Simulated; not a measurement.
# H_i (antibonding, by N) (0) in a 72-atom cell of GaN (P6_3mc), part 2 of 2

One charge state (0) of a hydrogen interstitial in GaN (P6_3mc), run in a cell of 72 host atoms with 1 H put in.

Plane-wave PAW DFT, r2SCAN; relaxation and single points of a defect supercell.

So far: The structure; Relaxing the atoms, r2SCAN.

### Step 3. Single point

Level of this step: plane-wave PAW DFT, r2SCAN; single point of a neutral defect supercell on the structure relaxed with r2SCAN; PAW set soft_1.

The relaxed structure is kept and the sampling changed to a 2×2×2 shifted mesh. This run also reports how far each state near the gap is spread, and the spin density at the nuclei.

The sampling is now a 2×2×2 shifted mesh.

q0_M1.point/input.yaml

```yaml
crystal:
  checkpoint: "../q0_M1.relax.run"
  host: checkpoint
basis:
  ecutwfc: 500
  xc_grid: 2
hamiltonian:
  xc: r2scan
  pseudopotentials: { kind: paw, paw: { folder: soft_1 } }
kpoints:
  mp_grid: { grid: [2, 2, 2], shift: [0.5, 0.5, 0.5] }
magnetization:
  spin_polarized: true
  initial_magnetization: 1
  spin_locking: { lock_magnetization: hard }
scf:
  occupations: { method: fermi_dirac, width: 0.01 }
  max_iter: 100
output:
  forces: true
  eigenvalues: true
  charged_corrections:
    epsilon: [5.83, 5.83, 6.02]
    static_epsilon: [10.1, 10.1, 11.19]
    defect_position: [0.614274, 0.561881, 0.405413]
  eigenstates: { localisation: true }
  populations: true
  efg: {}
checkpoint:
  read: "../q0_M1.relax.run"
  write: "../q0_M1.point.run"
  compress: false
  write_wavefunctions: false
  write_every: 100000
```

Run with:

```sh
dft run input.yaml --threads 8 --pin off --max-ram 15073MiB --backend cpu --events-out ev --progress --plain --runs-dir out
```

Numbers of over 12 decimals in the logs are rounded to 6 here.

The program printed:

```text
[...]
crystal.checkpoint: the structure is that of <dir>, a `relax` run, at its step 13: its result, under r2scan at a charge of 0 e; 73 atoms read, 0 with a starting moment; crystal.structure_sha256 for this input is
[...]
Crystal: 73 atoms, lattice volume = 747.338 Å³
Basis set: ecut = 500 eV, 18937 PW (Γ), exchange–correlation on 144×144×150 points (8 copies of the dense FFT grid, shifted against one another)
Bands: 398, of which v1, the nominal top of the filled ones, is band 325 counted from 1 (324 counted from 0)
Symmetry: 1 space group operations
[...]
k-points: 4 of 8 (time reversal used)
[...]
Stability of the state it starts from, as read at its close in the collinear treatment: not read, because the mixer in use, unlike msr1, does not test its closes by its own steps (another_mixer); its run was given moments
Starting moments: Σ|m| = 1 μB on 73 of 73 sites; this step starts from the density that it was given
[...]
SCF iter   9: F=-150358.289242 eV  HF=-150358.289242 eV  |F-HF|=3.98e-8  |Δ(HF+E_count)|=   2.14e-8  Δρ=2.28e-6 (↑2.28e-6 ↓2.28e-6)  dr2=6.31e-8  dr2_τ=6.60e-10  dr2_m=2.55e-10  M=1.000 μB ∫|m|=1.132 μB  ethr=1.54e-11  ⟨swp⟩=3.0  Hψ=8388  notcnv=0
SCF 1 converged in 9 iterations: F = -150358.289242 eV  dr2 = 6.31e-8
[...]
this state was not tested for a lower state beside it, because the mixer in use, unlike msr1, does not test its closes by its own steps (another_mixer; see scf.mixing.algorithm and scf.lower_state_search)
SCF converged after 9 iterations
Magnetization: 1.0000 μB (325.0000 up, 324.0000 down)
Absolute magnetization: 1.1363 μB (∫|ρ↑−ρ↓|, with the PAW one-centre terms)
[...]
Per-site moments (μB) at R_I (Å): [(4.7136138981944596e-5, 0.778317), (2.5784038114119e-5, 0.778051), (0.00297279, 0.777291), [... 70 left out ...]
Free energy (F): -150358.289242 eV
[...]
Internal energy: -150358.289242 eV  (E = F + TS)
E sigma→0 (E₀):  -150358.289242 eV
Fermi energy:    12.153278 (↑ 13.014078, ↓ 11.967563) eV
[...]
--- Forces (eV/Å), atoms counted from 1 ---
  atom   1  Ga    -0.00869392     0.00309986     0.00633493
  atom   2  Ga     0.01243843    -0.00862775    -0.00085839
  [... 30 atoms left out ...]
  atom  33  Ga    -0.00889201    -0.01464762     0.00211558
  atom  34  Ga     0.00637567    -0.01603098     0.00441849
  atom  35  N      0.01553607     0.02268419    -0.01687794
  atom  36  N      0.00235420     0.01900204     0.01077097
  [... 4 atoms left out ...]
  atom  41  Ga    -0.01711202     0.00830117    -0.00778446
  [... 1 atom left out ...]
  atom  43  N      0.02581338    -0.01166457    -0.00469289
  [... 14 atoms left out ...]
  atom  58  Ga     0.00491497    -0.00497123    -0.00107775
  [... 1 atom left out ...]
  atom  60  N     -0.01599088     0.00823976    -0.00079779
  [... 6 atoms left out ...]
  atom  67  N     -0.01113490    -0.02540369    -0.01824554
  [... 5 atoms left out ...]
  atom  73  H     -0.00592207     0.00285455     0.01464914
  max |Σ_I F_I| component: 1.17e-2 eV/Å
--- PAW observables at the nuclei: V_zz in 10²¹ V/m², potentials from the cell's mean, atoms counted from 1 ---
  [... 64 lines on atoms farther from the defect left out ...]
  atom  33  Ga V_zz =    +1.356631   η = 0.6070   by run symmetry: allowed
            electrostatic potential = -4137.024167 V   contact ρ = 191344.360501 e/Å³   contact ρ_s (e/Å³): all electrons -0.477091, valence -0.477584
  atom  34  Ga V_zz =    +0.642484   η = 0.6904   by run symmetry: allowed
[...]
atom  35  N  V_zz =    +0.276165   η = 0.0971   by run symmetry: allowed
[...]
atom  36  N  V_zz =    -0.217566   η = 0.4585   by run symmetry: allowed
[...]
atom  41  Ga V_zz =    +1.328808   η = 0.5521   by run symmetry: allowed
[...]
atom  43  N  V_zz =    +0.292633   η = 0.0509   by run symmetry: allowed
[...]
atom  58  Ga V_zz =    +0.606544   η = 0.6077   by run symmetry: allowed
[...]
atom  60  N  V_zz =    -0.208373   η = 0.5721   by run symmetry: allowed
[...]
atom  67  N  V_zz =    +0.276797   η = 0.0913   by run symmetry: allowed
[...]
atom  73  H  V_zz =    -0.159737   η = 0.0315   by run symmetry: allowed
[...]
--- Band table (eV; the first three rows and the last of 8) ---
[...]
[... further k-points left out ...]
--- Löwdin populations: 73 sites ---
  site symbol       q [e]    m [muB]
     0     Ga     12.1214    -0.0003
     1     Ga     12.1219    -0.0001
  [... 30 atoms left out ...]
    32     Ga     12.1470    -0.0067
    33     Ga     12.1273    -0.0038
    34      N      5.8350     0.0602
    35      N      5.8423     0.0549
  [... 4 atoms left out ...]
    40     Ga     12.1474    -0.0064
  [... 1 atom left out ...]
    42      N      5.8351     0.0599
  [... 14 atoms left out ...]
    57     Ga     12.1274    -0.0038
  [... 1 atom left out ...]
    59      N      5.8421     0.0554
  [... 6 atoms left out ...]
    66      N      5.8350     0.0602
  [... 5 atoms left out ...]
    72      H      0.9610     0.5706
  spilling = 0.001743 (of n_electrons = 649.000000)
```

It took 3.7 min on 8 threads of Arm Neoverse V1, shared host; peak memory 12 GiB.

Under r2SCAN at a 2×2×2 shifted mesh the largest force component on this structure is 0.03 eV/Å.

States next to the filling edge at the first k-point, on the run's own zero (eigenstates.tsv). The participation number counts the atoms that a state is spread over, of 73; bands count from 0.

| spin | band | energy (eV) | occupation | participation | largest share on | share |
| --- | --- | --- | --- | --- | --- | --- |
| down | 318 | 10.241 | 1.00 | 44.7 | N63 | 0.04 |
| down | 319 | 10.248 | 1.00 | 44.3 | N60 | 0.03 |
| down | 320 | 10.311 | 1.00 | 47.5 | N19 | 0.03 |
| down | 321 | 10.319 | 1.00 | 47.6 | N60 | 0.03 |
| down | 322 | 10.565 | 1.00 | 49.7 | N68 | 0.02 |
| down | 323 | 10.627 | 1.00 | 49.5 | N36 | 0.03 |
| down | 324 | 13.249 | 0.00 | 4.8 | H73 | 0.44 |
| down | 325 | 15.444 | 0.00 | 69.3 | N28 | 0.02 |
| down | 326 | 16.172 | 0.00 | 67.6 | Ga70 | 0.02 |
| down | 327 | 16.180 | 0.00 | 63.0 | N16 | 0.03 |
| down | 328 | 16.192 | 0.00 | 64.5 | N72 | 0.02 |
| up | 319 | 10.230 | 1.00 | 42.8 | N52 | 0.04 |
| up | 320 | 10.293 | 1.00 | 49.3 | N47 | 0.03 |
| up | 321 | 10.297 | 1.00 | 49.3 | N64 | 0.03 |
| up | 322 | 10.543 | 1.00 | 49.5 | N55 | 0.03 |
| up | 323 | 10.609 | 1.00 | 49.5 | N39 | 0.03 |
| up | 324 | 11.208 | 1.00 | 7.5 | H73 | 0.33 |
| up | 325 | 15.420 | 0.00 | 69.2 | N28 | 0.02 |
| up | 326 | 16.159 | 0.00 | 67.1 | Ga70 | 0.03 |
| up | 327 | 16.169 | 0.00 | 62.8 | N59 | 0.03 |
| up | 328 | 16.180 | 0.00 | 64.4 | N72 | 0.02 |
| up | 329 | 16.299 | 0.00 | 65.5 | N39 | 0.03 |

Under r2SCAN at the first k-point of a 2×2×2 shifted mesh, the highest filled state is spin up, spread over 7 of 73 atoms, and the lowest empty one, 2.04 eV above it, is spin down, spread over 5 of 73 atoms.

Löwdin populations of the atoms near the centre, and their excess over far atoms of the same element, which can also hold differences between inequivalent host sites (the log counts sites from 0):

| atom | distance from the centre (Å) | electrons | excess |
| --- | --- | --- | --- |
| N35 | 1.03 | 5.835 | -0.011 |
| H73 | 1.10 | 0.961 | - |
| Ga58 | 1.82 | 12.127 | 0.005 |
| Ga34 | 1.83 | 12.127 | 0.005 |
| Ga33 | 1.83 | 12.147 | 0.025 |
| N67 | 2.36 | 5.835 | -0.011 |
| N43 | 2.36 | 5.835 | -0.011 |
| N36 | 2.70 | 5.842 | -0.004 |

The largest moments in the atoms' spheres: H73 0.49, N67 0.05, N35 0.05, N43 0.05, N60 0.04, N68 0.04 μB.

Contact couplings A = (2/3) μ0 ge μB gN μN ρs / (2S h), for each element's most abundant magnetic isotope:

```csv
atom,isotope,distance from the centre (Å),contact spin density (e/Å³),A (MHz)
H73,1H,1.10,1.86,1232.6
Ga26,69Ga,2.91,0.492,78.4
Ga18,69Ga,4.17,0.491,78.3
Ga41,69Ga,2.78,-0.490,-78.1
Ga65,69Ga,2.79,-0.478,-76.2
Ga33,69Ga,1.83,-0.477,-76.1
Ga42,69Ga,4.18,0.466,74.2
N67,14N,2.36,0.358,17.1
N35,14N,1.03,0.357,17.1
N43,14N,2.36,0.347,16.6
```

From the caveats of place-levels on the r2SCAN run of this state at a 2×2×2 shifted mesh, each cut to its opening words:

- charge 0 (1 μB): flagged: stability check not made

### Step 4. Results

- charge: 0
- total moment: 1.00 μB, locked in the input
- energy gained in the first finished relaxation of this state as set up: 4.46 eV, from the start as set up
- largest displacement from the places given at the start: 1.10 Å
- neighbours of H73: Ga 1.96, Ga 1.96, Ga 1.96, N 2.10, N 2.10, N 2.10 Å
- highest filled state at the first k-point: spin up, spread over 7 of 73 atoms
- lowest empty state at the first k-point: 2.04 eV above it, spin down, spread over 5 of 73 atoms
- largest moment in an atom's sphere: 0.49 μB on H73
- largest contact hyperfine coupling: 1233 MHz (1H, H73)

**Reading.** At charge 0 the cell relaxes by 4.46 eV from its start (a figure that depends in part on that start) in its first finished relaxation; after the last one (r2SCAN) atoms stand up to 1.10 Å from the places given at the start; at the first k-point the highest filled state is spread over 7 of 73 atoms and the lowest empty one lies 2.04 eV above it. place-levels (r2SCAN) holds charge 0 at 1 μB, and puts (+1/0) at 2.63 eV (no change of the lowest state) and (0/−1) at 1.68 eV (no change of the lowest state) above the valence top, with a gap of 2.99 eV. The energy fell by 4.457 eV from the randomly displaced start; against the sites as typed, H73 ends farthest off, by 1.10 Å, once the mean shift is taken out. H73 ends 1.10 Å from where it was put, so the defect's name tells the start alone. Keep in mind: r2SCAN makes the gap too small and tends to spread out bound carriers.

[Logs are printed without paths, hosts, clocks, repeated set-up lines and the standing remarks that a program may print on its own settings, such as how far it seeks lower states.]

[Hosts, paths, dates, database ids (printed as entryN), source tags and the programs' standing remarks are cut or masked in the printed files.]

[A defect's name tells the site on which it was built; relaxed atoms can leave that site.]

[For some hosts the program warned that the k-mesh of the response run may be too coarse for force constants and the static dielectric constant; such warnings are not shown here.]
